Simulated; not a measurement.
# Charge state +1 of V_O in SnO2 (P4_2/mnm)

Aim: the structure, spin and electronic states of V_O in SnO2 (P4_2/mnm) with charge +1. The model is a cell of 72 host atoms with 1 O taken out.

Method: plane-wave PAW DFT, r2SCAN; relaxation and single points of a defect supercell at fixed charge in a uniform background.

## (1) Starting point

The cell holds 71 atoms: 24 Sn and 47 O. Its edges and angles: a = 9.658 Å, b = 9.658 Å, c = 9.746 Å, α = 90.0°, β = 90.0°, γ = 90.0°. It derives from SnO2 (space group P4_2/mnm). Nearest the centre at fractional (0.403, 0.597, 0.500): Sn25 at 2.09 Å, Sn67 at 2.10 Å, Sn61 at 2.10 Å, O44 at 2.65 Å, O70 at 2.96 Å, O64 at 2.96 Å, O18 at 2.96 Å, O12 at 2.96 Å. The cell carries charge +1.

Screening for the image-charge correction: ε∞ = (4.60, 4.60, 4.91), ε0 = (13.48, 13.48, 10.42), from a response run on this crystal (DFPT, PBEsol) at that run's own cell.

The relaxed host is scaled by +1.5 % along all axes; the dielectric constants are those of the unstrained host.

The cell's shortest repeat is 9.7 Å.

The total moment is held at 1 μB.

## (2) Relaxation, r2SCAN

Random displacements of about 0.05 Å break the site symmetry at the start, so that the relaxation can reach a distorted minimum if there is one. Forces are taken at one point at (¼, ¼, ¼). The cell holds 1 electron fewer than the neutral one, with a uniform background that keeps it neutral on the whole. The electron count is odd, so at least one spin is unpaired; this run locks the moment at 1 μB.

Contents of qp1_M1.relax/input.yaml:

```yaml
crystal:
  lattice:
    - [9.65823562, 0.0, 0.0]
    - [0.0, 9.65823562, 0.0]
    - [0.0, 0.0, 9.74607506]
  atoms:
    - { symbol: Sn, position: [0.25, 0.25, 0.16666667] }
    - { symbol: Sn, position: [0.0, 0.0, 0.0] }
    - { symbol: O, position: [0.09702862, 0.40297138, 0.16666667] }
    - { symbol: O, position: [0.40297138, 0.09702862, 0.16666667] }
    - { symbol: O, position: [0.15297138, 0.15297138, 0.0] }
    - { symbol: O, position: [0.34702862, 0.34702862, 0.0] }
    - { symbol: Sn, position: [0.25, 0.25, 0.5] }
    - { symbol: Sn, position: [0.0, 0.0, 0.33333333] }
    - { symbol: O, position: [0.09702862, 0.40297138, 0.5] }
    - { symbol: O, position: [0.40297138, 0.09702862, 0.5] }
    - { symbol: O, position: [0.15297138, 0.15297138, 0.33333333] }
    - { symbol: O, position: [0.34702862, 0.34702862, 0.33333333] }
    - { symbol: Sn, position: [0.25, 0.25, 0.83333333] }
    - { symbol: Sn, position: [0.0, 0.0, 0.66666667] }
    - { symbol: O, position: [0.09702862, 0.40297138, 0.83333333] }
    - { symbol: O, position: [0.40297138, 0.09702862, 0.83333333] }
    - { symbol: O, position: [0.15297138, 0.15297138, 0.66666667] }
    - { symbol: O, position: [0.34702862, 0.34702862, 0.66666667] }
    - { symbol: Sn, position: [0.25, 0.75, 0.16666667] }
    - { symbol: Sn, position: [0.0, 0.5, 0.0] }
    - { symbol: O, position: [0.09702862, 0.90297138, 0.16666667] }
    - { symbol: O, position: [0.40297138, 0.59702862, 0.16666667] }
    - { symbol: O, position: [0.15297138, 0.65297138, 0.0] }
    - { symbol: O, position: [0.34702862, 0.84702862, 0.0] }
    - { symbol: Sn, position: [0.25, 0.75, 0.5] }
    - { symbol: Sn, position: [0.0, 0.5, 0.33333333] }
    - { symbol: O, position: [0.09702862, 0.90297138, 0.5] }
    - { symbol: O, position: [0.15297138, 0.65297138, 0.33333333] }
    - { symbol: O, position: [0.34702862, 0.84702862, 0.33333333] }
    - { symbol: Sn, position: [0.25, 0.75, 0.83333333] }
    - { symbol: Sn, position: [0.0, 0.5, 0.66666667] }
    - { symbol: O, position: [0.09702862, 0.90297138, 0.83333333] }
    - { symbol: O, position: [0.40297138, 0.59702862, 0.83333333] }
    - { symbol: O, position: [0.15297138, 0.65297138, 0.66666667] }
    - { symbol: O, position: [0.34702862, 0.84702862, 0.66666667] }
    - { symbol: Sn, position: [0.75, 0.25, 0.16666667] }
    - { symbol: Sn, position: [0.5, 0.0, 0.0] }
    - { symbol: O, position: [0.59702862, 0.40297138, 0.16666667] }
    - { symbol: O, position: [0.90297138, 0.09702862, 0.16666667] }
    - { symbol: O, position: [0.65297138, 0.15297138, 0.0] }
    - { symbol: O, position: [0.84702862, 0.34702862, 0.0] }
    - { symbol: Sn, position: [0.75, 0.25, 0.5] }
    - { symbol: Sn, position: [0.5, 0.0, 0.33333333] }
    - { symbol: O, position: [0.59702862, 0.40297138, 0.5] }
    - { symbol: O, position: [0.90297138, 0.09702862, 0.5] }
    - { symbol: O, position: [0.65297138, 0.15297138, 0.33333333] }
    - { symbol: O, position: [0.84702862, 0.34702862, 0.33333333] }
    - { symbol: Sn, position: [0.75, 0.25, 0.83333333] }
    - { symbol: Sn, position: [0.5, 0.0, 0.66666667] }
    - { symbol: O, position: [0.59702862, 0.40297138, 0.83333333] }
    - { symbol: O, position: [0.90297138, 0.09702862, 0.83333333] }
    - { symbol: O, position: [0.65297138, 0.15297138, 0.66666667] }
    - { symbol: O, position: [0.84702862, 0.34702862, 0.66666667] }
    - { symbol: Sn, position: [0.75, 0.75, 0.16666667] }
    - { symbol: Sn, position: [0.5, 0.5, 0.0] }
    - { symbol: O, position: [0.59702862, 0.90297138, 0.16666667] }
    - { symbol: O, position: [0.90297138, 0.59702862, 0.16666667] }
    - { symbol: O, position: [0.65297138, 0.65297138, 0.0] }
    - { symbol: O, position: [0.84702862, 0.84702862, 0.0] }
    - { symbol: Sn, position: [0.75, 0.75, 0.5] }
    - { symbol: Sn, position: [0.5, 0.5, 0.33333333] }
    - { symbol: O, position: [0.59702862, 0.90297138, 0.5] }
    - { symbol: O, position: [0.90297138, 0.59702862, 0.5] }
    - { symbol: O, position: [0.65297138, 0.65297138, 0.33333333] }
    - { symbol: O, position: [0.84702862, 0.84702862, 0.33333333] }
    - { symbol: Sn, position: [0.75, 0.75, 0.83333333] }
    - { symbol: Sn, position: [0.5, 0.5, 0.66666667] }
    - { symbol: O, position: [0.59702862, 0.90297138, 0.83333333] }
    - { symbol: O, position: [0.90297138, 0.59702862, 0.83333333] }
    - { symbol: O, position: [0.65297138, 0.65297138, 0.66666667] }
    - { symbol: O, position: [0.84702862, 0.84702862, 0.66666667] }
  host:
    repeats: [2, 2, 3]
    atoms:
      - { symbol: Sn, position: [0.5, 0.5, 0.5] }
      - { symbol: Sn, position: [0.0, 0.0, 0.0] }
      - { symbol: O, position: [0.19405723, 0.80594277, 0.5] }
      - { symbol: O, position: [0.80594277, 0.19405723, 0.5] }
      - { symbol: O, position: [0.30594277, 0.30594277, 0.0] }
      - { symbol: O, position: [0.69405723, 0.69405723, 0.0] }
total_charge: 1
basis:
  ecutwfc: 500
  xc_grid: 2
hamiltonian:
  xc: r2scan
  pseudopotentials: { kind: paw, paw: { folder: soft_1 } }
kpoints:
  mp_grid: { grid: [1, 1, 1], shift: [0.25, 0.25, 0.25] }
magnetization:
  spin_polarized: true
  initial_magnetization: 1
  spin_locking: { lock_magnetization: hard }
scf:
  occupations: { method: fixed }
  max_iter: 80
output:
  forces: true
  charged_corrections:
    epsilon: [4.6, 4.6, 4.91]
    static_epsilon: [13.48, 13.48, 10.42]
    defect_position: [0.402971, 0.597029, 0.5]
relax:
  f_tol: 0.02
  max_steps: 80
  random_displacement: { amplitude: 0.05, seed: 2671 }
checkpoint:
  write: "../qp1_M1.relax.run"
  compress: false
  write_wavefunctions: true
  write_every: 100000
```

On the command line:

```bash
$ dft run input.yaml --threads 4 --pin off --max-ram 15073MiB --backend cpu --events-out ev --progress --plain --runs-dir out
```

Numbers of over 12 decimals in the logs are rounded to 6 here.

Output:

```text
[... repeated set-up lines and file paths are left out, and long positions are rounded to six places ...]
Warning: This run holds its total moment fixed (magnetization.spin_locking.lock_magnetization: hard) and mixes its density by anderson or broyden (scf.mixing.algorithm, typed or taken by auto). [...]
Engine: dft, aarch64-unknown-linux-gnu
Pseudopotentials: kind: paw
Pseudopotential: Sn, paw, valence charge 14, recommended cutoff 500 eV (meta_gga), soft_1/Sn.paw
Pseudopotential: O, paw, valence charge 6, recommended cutoff 500 eV (meta_gga), soft_1/O.paw
Functional definition: r2SCAN
  parameter k0 = 0.174
  parameter k1 = 0.065
  parameter a1 = 4.9479
  exchange = r2scan_x(k0 = k0, k1 = k1, a1 = a1)
  correlation = r2scan_c
Crystal: 71 atoms, lattice volume = 909.129 Å³
Basis set: ecut = 500 eV, 23095 PW (Γ), exchange–correlation on 144×144×144 points (8 copies of the dense FFT grid, shifted against one another)
Bands: 380, of which v1, the nominal top of the filled ones, is band 309 counted from 1 (308 counted from 0)
Symmetry: 1 space group operations
k-points: 1
Non-local potential: Sn, projectors of the file, l = 0: 2, l = 1: 2, l = 2: 2, l = 3: 1
Non-local potential: O, projectors of the file, l = 0: 2, l = 1: 2, l = 2: 1
PAW form: soft (Blöchl's): semilocal exchange-correlation on the pseudo side does not see the compensation charge
PAW frozen core: Sn, regenerated for the run's functional (the file was generated under x = pbe(κ = 0.804, μ = 0.219515), c = pbe(β = 0.066725))
PAW frozen core: O, regenerated for the run's functional (the file was generated under x = pbe(κ = 0.804, μ = 0.219515), c = pbe(β = 0.066725))
PAW one-centre angular grid: Sn, 590 points (default); XC on 160 Gauss nodes
PAW one-centre angular grid: O, 302 points (default); XC on 160 Gauss nodes
Initial density: superposition of atomic densities (chi_scale 0.1, normalization cell, long waves kept (reshape's long-wave potential 0.28 eV rms))
Starting moments: Σ|m| = 1 μB on 71 of 71 sites
Initial wavefunctions: pseudopotential atomic-orbital guess
Functional: x = r2scan, c = r2scan; τ floored in thin density (d = 2e-4 eV/Å³)
SCF iter   1: F=—  HF=-171670.070702 eV  |F-HF|=—  |Δ(HF+E_count)|=         —  Δρ=4.01e-2 (↑3.92e-2 ↓4.01e-2)  dr2=4.52e1  dr2_τ=1.31e0  dr2_m=4.72e-2  M=1.000 μB ∫|m|=1.039 μB  β_m=1.20  ethr=3.10e-3  ⟨swp⟩=4.0  Hψ=2410  notcnv=0  defer=136
preconditioner: auto → Resta (q_TF=auto, 2.558 Å⁻¹)  ε∞=3.2  [insulator: Δε(μ)=1.112 eV  Ē_g=20.553 eV  n_scr=250 (ndim 8)  ℏωp=30.6 eV  f_vac=0.000  ε∞_Penn≈3.2]
spin=Collinear: Resta preconditioning applied to the charge; magnetization (m = ρ↑ − ρ↓) channel mixes plain (no charge-response kernel on spin).
SCF iter   2: F=—  HF=-171666.349023 eV  |F-HF|=—  |Δ(HF+E_count)|=    3.72e0  Δρ=2.61e-2 (↑2.61e-2 ↓2.60e-2)  dr2=1.71e1  dr2_τ=1.25e-1  dr2_m=7.77e-4  M=1.000 μB ∫|m|=1.130 μB  β_m=1.20  ethr=3.10e-3  ⟨swp⟩=3.0  Hψ=1210  notcnv=0  defer=136  κ⁻¹=1.0e0(r=1)
SCF iter   3: F=—  HF=-171666.641436 eV  |F-HF|=—  |Δ(HF+E_count)|=   2.92e-1  Δρ=1.33e-2 (↑1.31e-2 ↓1.33e-2)  dr2=3.24e0  dr2_τ=4.46e-2  dr2_m=7.48e-4  M=1.000 μB ∫|m|=1.147 μB  β_m=1.20  ethr=2.78e-3  ⟨swp⟩=3.0  Hψ=1348  notcnv=0  defer=136  κ⁻¹=8.8e-2(r=2)
SCF iter   4: F=—  HF=-171666.933457 eV  |F-HF|=—  |Δ(HF+E_count)|=   2.92e-1  Δρ=5.81e-3 (↑5.81e-3 ↓5.79e-3)  dr2=5.26e-1  dr2_τ=1.35e-2  dr2_m=2.98e-4  M=1.000 μB ∫|m|=1.137 μB  β_m=1.20  ethr=5.25e-4  ⟨swp⟩=3.0  Hψ=1249  notcnv=0  defer=139  κ⁻¹=1.5e-2(r=3)
SCF iter   5: F=—  HF=-171667.038936 eV  |F-HF|=—  |Δ(HF+E_count)|=   1.05e-1  Δρ=1.37e-3 (↑1.37e-3 ↓1.32e-3)  dr2=3.26e-2  dr2_τ=8.08e-4  dr2_m=1.74e-4  M=1.000 μB ∫|m|=1.142 μB  β_m=1.20  ethr=8.53e-5  ⟨swp⟩=2.0  Hψ=848  notcnv=0  defer=139  κ⁻¹=4.4e-4(r=4)
SCF iter   6: F=—  HF=-171667.057864 eV  |F-HF|=—  |Δ(HF+E_count)|=   1.89e-2  Δρ=6.76e-4 (↑5.99e-4 ↓6.76e-4)  dr2=6.26e-3  dr2_τ=1.65e-4  dr2_m=1.97e-4  M=1.000 μB ∫|m|=1.145 μB  β_m=1.20  ethr=5.28e-6  ⟨swp⟩=2.0  Hψ=1215  notcnv=0  defer=139  κ⁻¹=2.3e-4(r=5)
SCF iter   7: F=—  HF=-171667.063797 eV  |F-HF|=—  |Δ(HF+E_count)|=   5.93e-3  Δρ=2.46e-4 (↑2.46e-4 ↓2.45e-4)  dr2=9.99e-4  dr2_τ=2.73e-5  dr2_m=7.29e-6  M=1.000 μB ∫|m|=1.142 μB  β_m=1.20  ethr=1.01e-6  ⟨swp⟩=2.0  Hψ=1381  notcnv=0  defer=139  κ⁻¹=3.2e-5(r=6)
SCF iter   8: F=—  HF=-171667.063903 eV  |F-HF|=—  |Δ(HF+E_count)|=   1.06e-4  Δρ=9.93e-5 (↑9.93e-5 ↓9.59e-5)  dr2=2.19e-4  dr2_τ=4.38e-6  dr2_m=1.56e-6  M=1.000 μB ∫|m|=1.141 μB  β_m=1.20  ethr=1.62e-7  ⟨swp⟩=2.0  Hψ=912  notcnv=0  defer=139  κ⁻¹=6.5e-6(r=7)
SCF iter   9: F=—  HF=-171667.063949 eV  |F-HF|=—  |Δ(HF+E_count)|=   4.58e-5  Δρ=2.81e-5 (↑2.76e-5 ↓2.81e-5)  dr2=1.62e-5  dr2_τ=3.95e-7  dr2_m=3.68e-7  M=1.000 μB ∫|m|=1.141 μB  β_m=1.20  ethr=3.55e-8  ⟨swp⟩=2.0  Hψ=1245  notcnv=0  defer=139  κ⁻¹=1.3e-6(r=8)
SCF iter  10: F=-171667.063967 eV  HF=-171667.063966 eV  |F-HF|=1.19e-6  |Δ(HF+E_count)|=   1.67e-5  Δρ=1.72e-5 (↑1.71e-5 ↓1.72e-5)  dr2=4.72e-6  dr2_τ=1.59e-7  dr2_m=2.11e-8  M=1.000 μB ∫|m|=1.141 μB  ethr=1.62e-9  ⟨swp⟩=4.0  Hψ=1993  notcnv=0
SCF 1 converged in 10 iterations: F = -171667.063967 eV  dr2 = 4.72e-6
  greatest PAW one-centre occupation: 0.995 electrons in one spin orbital (limit 2), on the Sn atom at site 59 (counted from 0), in its partial waves of l = 2
relax step   1: F+E_penalty+E_count = -171667.06396689 eV  Δ(F+E_penalty+E_count) = +0.000e0 eV  max|allowed force component| = 2.440e0 eV/Å  Δτ_max = 0.0000 Å  (10 SCF iters, dr2 threshold 1.00e-5 eV, accepted)
[... the SCF cycles and remarks between the steps are left out from here to the last step ...]
relax step   2: F+E_penalty+E_count = -171668.90519489 eV  Δ(F+E_penalty+E_count) = -1.841e0 eV  max|allowed force component| = 6.977e-1 eV/Å  Δτ_max = 0.1978 Å  (8 SCF iters, dr2 threshold 1.00e-4 eV, accepted)
relax step   3: F+E_penalty+E_count = -171669.20610041 eV  Δ(F+E_penalty+E_count) = -3.009e-1 eV  max|allowed force component| = 2.222e-1 eV/Å  Δτ_max = 0.0683 Å  (8 SCF iters, dr2 threshold 3.04e-5 eV, accepted)
relax step   4: F+E_penalty+E_count = -171669.21651085 eV  Δ(F+E_penalty+E_count) = -1.041e-2 eV  max|allowed force component| = 1.490e-2 eV/Å  Δτ_max = 0.0120 Å  (7 SCF iters, dr2 threshold 4.04e-6 eV, accepted)
iter 1 solved again at ethr=1.65e-10 eV; its pass at ethr=3.10e-3 eV (dr2=1.02e-6 eV) is discarded
SCF iter   1: F=—  HF=-171669.216510 eV  |F-HF|=—  |Δ(HF+E_count)|=         —  Δρ=6.46e-6 (↑6.46e-6 ↓6.43e-6)  dr2=1.02e-6  dr2_τ=1.84e-8  dr2_m=5.43e-9  M=1.000 μB ∫|m|=1.089 μB  β_m=1.20  ethr=1.65e-10  ⟨swp⟩=1.0  Hψ=1900  notcnv=0  defer=132
SCF iter   2: F=—  HF=-171669.216510 eV  |F-HF|=—  |Δ(HF+E_count)|=   7.20e-7  Δρ=4.82e-6 (↑4.82e-6 ↓4.81e-6)  dr2=5.78e-7  dr2_τ=9.58e-9  dr2_m=2.34e-10  M=1.000 μB ∫|m|=1.089 μB  β_m=1.20  ethr=1.65e-10  ⟨swp⟩=1.5  Hψ=629  notcnv=0  defer=132  κ⁻¹=1.0e0(r=1)
SCF iter   3: F=—  HF=-171669.216511 eV  |F-HF|=—  |Δ(HF+E_count)|=   9.36e-7  Δρ=1.97e-6 (↑1.87e-6 ↓1.97e-6)  dr2=9.94e-8  dr2_τ=8.80e-10  dr2_m=7.09e-10  M=1.000 μB ∫|m|=1.089 μB  β_m=1.20  ethr=1.62e-11  ⟨swp⟩=2.5  Hψ=2537  notcnv=0  κ⁻¹=2.6e-2(r=2)
SCF iter   4: F=-171669.216511 eV  HF=-171669.216511 eV  |F-HF|=2.24e-9  |Δ(HF+E_count)|=   5.82e-8  Δρ=1.13e-6 (↑1.13e-6 ↓1.06e-6)  dr2=3.37e-8  dr2_τ=1.83e-10  dr2_m=3.25e-10  M=1.000 μB ∫|m|=1.089 μB  ethr=1.61e-11  ⟨swp⟩=3.0  Hψ=1621  notcnv=0
SCF 5 converged in 4 iterations: F = -171669.216511 eV  dr2 = 3.37e-8
relax step   5: F+E_penalty+E_count = -171669.21651130 eV  Δ(F+E_penalty+E_count) = -4.463e-7 eV  max|allowed force component| = 1.499e-2 eV/Å  Δτ_max = 0.0000 Å  (4 SCF iters, accepted)
NSCF: frozen V_eff on 1 k-points
the band table was solved once a step of the walk had ended and its energy, with any forces and stress, was formed, with the checks that follow a solve (3304 applications of the Hamiltonian). They found nothing against the state; [...]
iter 1 solved again at ethr=5.45e-12 eV; its pass at ethr=3.10e-3 eV (dr2=3.36e-8 eV) is discarded
SCF iter   1: F=—  HF=-171669.216511 eV  |F-HF|=—  |Δ(HF+E_count)|=         —  Δρ=1.13e-6 (↑1.13e-6 ↓1.06e-6)  dr2=3.35e-8  dr2_τ=1.83e-10  dr2_m=3.22e-10  M=1.000 μB ∫|m|=1.089 μB  β_m=1.20  ethr=5.45e-12  ⟨swp⟩=1.0  Hψ=2108  notcnv=0
SCF iter   2: F=-171669.216511 eV  HF=-171669.216511 eV  |F-HF|=3.00e-9  |Δ(HF+E_count)|=   2.50e-9  Δρ=7.82e-7 (↑7.76e-7 ↓7.82e-7)  dr2=1.85e-8  dr2_τ=9.32e-11  dr2_m=1.09e-11  M=1.000 μB ∫|m|=1.089 μB  ethr=5.43e-12  ⟨swp⟩=2.0  Hψ=1385  notcnv=0
SCF 6 converged in 2 iterations: F = -171669.216511 eV  dr2 = 1.85e-8
NSCF: frozen V_eff on 1 k-points
the band table was solved once a step of the walk had ended and its energy, with any forces and stress, was formed, with the checks that follow a solve (2402 applications of the Hamiltonian). They found nothing against the state; [...]
SCF converged after 2 iterations
Stability not checked: this state was not tested for a lower state beside it, because the mixer in use, unlike msr1, does not test its closes by its own steps (another_mixer; see scf.mixing.algorithm and scf.lower_state_search)
Magnetization: 1.0000 μB (309.0000 up, 308.0000 down)
Absolute magnetization: 1.0935 μB (∫|ρ↑−ρ↓|, with the PAW one-centre terms)
Spin contamination: 0.0028 ħ² per cell (⟨S²⟩ above its minimum at these occupations)
Per-site moments (μB) at R_I (Å): [(0.00258021, 0.861681), (0.00101329, 0.862526), (0.00291522, 0.860914), [... 68 left out ...]
Free energy (F): -171669.216511 eV
Harris-Foulkes:  -171669.216511 eV  (|F-HF|=3.00e-9)
Internal energy: -171669.216511 eV  (E = F + TS)
E sigma→0 (E₀):  -171669.216511 eV
Fermi energy:    9.645357 (↑ 9.645357, ↓ 8.024365) eV
--- Per-component energies (eV) ---
  E_band       = -2389.623559
  E_kinetic    = 12001.695004
  E_local      = -39715.288258  (includes V_loc(G=0)·N_el)
  E_nonlocal   = 5905.541467
  E_hartree    = 18020.303315
  E_xc         = -6055.532062
  E_vxc        = -6771.016677  (∫ρ·V_xc dr)
  E_paw        = -113336.199990  (= ΣΔE_a)
  E_vpaw       = -10278.232593  (= ΣTr[D̂ρ^β])
  E_aug_tail   = 0.014317  (compensation charges beyond the density's cutoff)
  E_vtau       = 427.056418  (kinetic-family band-sum trace: ∫τ·v_τ [+ j·A + Jᵃ·Aᵃ] dr)
  E_ewald      = -48505.896781
  E_core_change = 16.146476  (= ΣΔE_core)
  E_smearing   = -0.000000  (= −TS)
  E_closure    = -0.000000  (closes the sum)
  E_deformation_potential = 16.778426  (in the stress; not in F)
  Σ components = -171669.216511   (vs F -171669.216511, Δ=0.00e0)
--- Forces (eV/Å), atoms counted from 1 ---
  atom   1  Sn    -0.00307805     0.00757686    -0.00173795
  atom   2  Sn     0.00908456    -0.01027076     0.00040503
  [... 22 atoms left out ...]
  atom  25  Sn    -0.01336947     0.00432885     0.00386182
  [... 2 atoms left out ...]
  atom  28  O      0.00316585     0.00121802     0.00606452
  atom  29  O     -0.00034547    -0.00146021     0.00729067
  [... 4 atoms left out ...]
  atom  34  O      0.01087927     0.00143263    -0.00996209
  atom  35  O      0.00147715    -0.00621199    -0.01053240
  [... 8 atoms left out ...]
  atom  44  O     -0.00212821    -0.00191867     0.00194115
  [... 16 atoms left out ...]
  atom  61  Sn    -0.00547087     0.00780994     0.00414282
  [... 2 atoms left out ...]
  atom  64  O     -0.00698685    -0.00313923     0.00398078
  [... 2 atoms left out ...]
  atom  67  Sn     0.00004846     0.00703722     0.00220559
  [... 2 atoms left out ...]
  atom  70  O      0.00193724     0.00224822    -0.00329233
  [... 1 atom left out ...]
  max |Σ_I F_I| component: 2.58e-3 eV/Å
--- Charged-cell corrections in eV (Makov–Payne, q = +1.000 e, ε = [13.480, 13.480, 10.420]) ---
  F (periodic)     = -171669.216511  (uncorrected; the corrections below are reported, never added to it)
  E_corr1          = +0.169339  (monopole, q²α_M/2ε̄L, of the cell on which ε is isotropic)
  F Makov-Payne    = -171669.047172  (F + E_corr1; no measured alignment; for a localised charge, not one spread in a band: unchecked)
  no potential alignment in this run, which stands beside a crystal: run the host's input off dft write-host-input, and read the two finished runs by dft place-levels (neither reads a slab, a wire or a sheet, whose cell leaves a vacuum)
--- Band table (eV) ---
  k-point 0 ↑: bands = ["-13.4897", "-13.4721", "-13.3650", "-13.3573", [... 372 left out ...] "19.5796", "19.6207", "19.6526", "19.7305"]
  k-point 0 ↓: bands = ["-13.4759", "-13.4528", "-13.3541", "-13.3407", [... 372 left out ...] "19.6039", "19.6423", "19.6821", "19.7484"]
--- Relaxed structure (5 steps of the walk, 5 accepted, 0 SCFs on fresh bases) ---
  F+E_penalty+E_count = -171669.21651130 eV   max|allowed force component| = 1.499e-2 eV/Å
  atoms:
    - { symbol: Sn, position: [0.248629, 0.249805, 0.166037] }
    - { symbol: Sn, position: [0.002152, -0.002792, -0.000293] }
    [... 22 atoms left out ...]
    - { symbol: Sn, position: [0.235623, 0.763785, 0.499704] }
    [... 2 atoms left out ...]
    - { symbol: O, position: [0.157008, 0.651219, 0.336386] }
    - { symbol: O, position: [0.348406, 0.842109, 0.336538] }
    [... 4 atoms left out ...]
    - { symbol: O, position: [0.157100, 0.651070, 0.662887] }
    - { symbol: O, position: [0.348044, 0.842491, 0.663090] }
    [... 8 atoms left out ...]
    - { symbol: O, position: [0.592442, 0.406991, 0.499690] }
    [... 16 atoms left out ...]
    - { symbol: Sn, position: [0.506957, 0.492291, 0.324546] }
    [... 2 atoms left out ...]
    - { symbol: O, position: [0.650142, 0.653657, 0.334436] }
    [... 2 atoms left out ...]
    - { symbol: Sn, position: [0.507065, 0.492378, 0.674847] }
    [... 2 atoms left out ...]
    - { symbol: O, position: [0.650408, 0.653588, 0.664840] }
    [... 1 atom left out ...]
```

The job ended after 5.3 min (4 threads of Arm Neoverse V2, shared host; peak memory 5 GiB).

The steps of the relaxation:

| step | energy less that of the first step (eV) | largest force component (eV/Å) |
| --- | --- | --- |
| 1 | 0.0000 | 2.4401 |
| 2 | -1.8412 | 0.6977 |
| 3 | -2.1421 | 0.2222 |
| 4 | -2.1525 | 0.0149 |
| 5 | -2.1525 | 0.0150 |

The atoms that moved most (Å, from the sites as typed, ahead of the random displacement, the mean shift of all atoms taken out):

| atom | dx | dy | dz | length |
| --- | --- | --- | --- | --- |
| Sn25 | -0.133 | 0.134 | 0.000 | 0.189 |
| Sn67 | 0.074 | -0.073 | 0.083 | 0.133 |
| Sn61 | 0.073 | -0.074 | -0.083 | 0.133 |
| O27 | -0.066 | 0.066 | 0.000 | 0.093 |
| O29 | 0.019 | -0.047 | 0.034 | 0.061 |
| O34 | 0.046 | -0.018 | -0.034 | 0.060 |
| O28 | 0.045 | -0.016 | 0.033 | 0.058 |
| O35 | 0.015 | -0.043 | -0.032 | 0.056 |

The largest force component ends at 0.0150 eV/Å, within the tolerance of 0.02 eV/Å. The energy fell by 2.15 eV, counted from the randomly displaced start.

Neighbours of the ideal centre at the end:

| atom | distance (Å) |
| --- | --- |
| Sn67 | 2.222 |
| Sn61 | 2.226 |
| Sn25 | 2.282 |
| O44 | 2.592 |
| O29 | 2.901 |
| O35 | 2.903 |
| O34 | 2.904 |
| O28 | 2.909 |
| O70 | 2.931 |
| O64 | 2.933 |
| O18 | 2.935 |
| O12 | 2.940 |

(Part 1 of 2 ends here.)

[Logs are printed without paths, hosts, clocks, repeated set-up lines and the standing remarks that a program may print on its own settings, such as how far it seeks lower states.]

[Hosts, paths, dates, database ids (printed as entryN), source tags and the programs' standing remarks are cut or masked in the printed files.]

[A defect's name tells the site on which it was built; relaxed atoms can leave that site.]

[For some hosts the program warned that the k-mesh of the response run may be too coarse for force constants and the static dielectric constant; such warnings are not shown here.]
